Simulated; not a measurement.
# VPt3: parallel and opposed starts

Aim: find out whether VPt3 carries moments, and which collinear order costs least.

Method: PBEsol; plane-wave spin-polarised DFT, collinear, default PAW files, self-consistent single point.

## (1) The starting structure

The structure is tetragonal, space group I4/mmm (No. 139). Conventional cell: a = 3.861 Å, b = 3.861 Å, c = 7.824 Å, α = 90.00°, β = 90.00°, γ = 90.00°. V has 12 Pt at 2.73 to 2.75 Å nearest. Nearest to Pt lie 4 V at 2.73 Å and 8 Pt at 2.75 Å. Nearest to Pt lie 8 Pt at 2.73 to 2.75 Å and 4 V at 2.75 Å. Farther neighbours are not listed.

## (2) Start 1: ferro ++++

The first start has every moment pointing the same way.

The input, input.yaml:

```yaml
crystal:
  lattice:
    - [-1.9305, 1.9305, 3.912]
    - [1.9305, -1.9305, 3.912]
    - [1.9305, 1.9305, -3.912]
  atoms:
    - { symbol: V, position: [0.0, 0.0, 0.0], spin: 1.5 }
    - { symbol: Pt, position: [0.5, 0.5, 0.0], spin: 0.6 }
    - { symbol: Pt, position: [0.75, 0.25, 0.5], spin: 0.6 }
    - { symbol: Pt, position: [0.25, 0.75, 0.5], spin: 0.6 }
magnetization:
  spin_polarized: true
kpoints:
  mp_grid: { grid: [12, 12, 12] }
hamiltonian:
  xc: pbesol
scf:
  occupations: { method: fermi_dirac, width: 0.1 }
  lower_state_search: "off"
checkpoint:
  write: ground.run
  compress: false
  write_wavefunctions: false
  write_every: 100000
```

Run with:

```sh
> dft run input.yaml --threads 2 --pin off --max-ram 5120MiB --backend cpu --events-out ev --progress --plain --runs-dir out
```

Then come: order 2, typed as antiferro q=(0,0,1/2) +−−++−+−; order 3, typed as antiferro q=(1/2,1/2,1/2) +−+−+−+−; start 4: antiferro q=(1/2,1/2,1/2) +−−++−−+; the states side by side. Settings of the main run: cutoff 420 eV, 12×12×12 k-mesh, Fermi-Dirac occupations, smearing width 0.1 eV, search for lower states off, start orbitals atoms.

In doubt: couplings from runs with rigid moments are approximate, which bears on exchange couplings and what follows from them.

**Question.** What will these runs give for the largest site moment in that state and next state?

Of the runs that finished, the antiferromagnetic state from the start «antiferro q=(0,0,1/2) +−−++−+−» lies lowest, with moments up to 0.576 μB, 2.2 meV a magnetic atom below the next, a ferromagnetic state. A coupling run on the lowest state with moments reads a negative rotation (-0.41 meV a cell at q = (0.25, 0.25, -0.50) of its cell, a point of a coarse mesh), so another order, collinear or not, may lie lower; for orders in the ranking the self-consistent energies outweigh this reading. These are free energies at a smearing of 0.1 eV; extrapolated to zero width the step to the next state is 4.59 meV a magnetic atom.

- lowest state found: antiferromagnetic (started as antiferro q=(0,0,1/2) +−−++−+−)
- largest site moment in that state: 0.576 μB
- net moment a cell in that state: 0 μB
- next state: ferromagnetic, 2.20 meV a magnetic atom higher

Wall times in the study that this comes from, which may hold more runs than are used here (PBEsol, spin-polarised, VPt3, cutoff 420 eV), all on 2 threads of Arm Neoverse V2, shared host:

| run | atoms | k-mesh | runs | wall time |
| --- | --- | --- | --- | --- |
| SCF | 4 | 12×12×12 | 1 | 35 s |
| SCF | 8 | 12×12×6 | 1 | 2.2 min |
| SCF | 8 | 6×12×12 | 2 | 98 s to 1.8 min each |
| SCF, exchange couplings and bands, from a saved state | 8 | 12×12×6 | 1 | 17 min |

Each time is that of one step. Some steps read the files of earlier runs, which need not all be listed here.

[Logs and program files are shortened in this print: banners, set-up blocks, solver, clock and traceback lines can be left out without a mark of their own.]

[Logs are printed without paths, hosts, clocks, repeated set-up lines and the standing remarks that a program may print on its own settings, such as how far it seeks lower states.]

[Hosts, paths, dates, database ids (printed as entryN), source tags and the programs' standing remarks are cut or masked in the printed files.]

[Where a cell is said to come from a database of computed structures, the database is the Materials Project.]
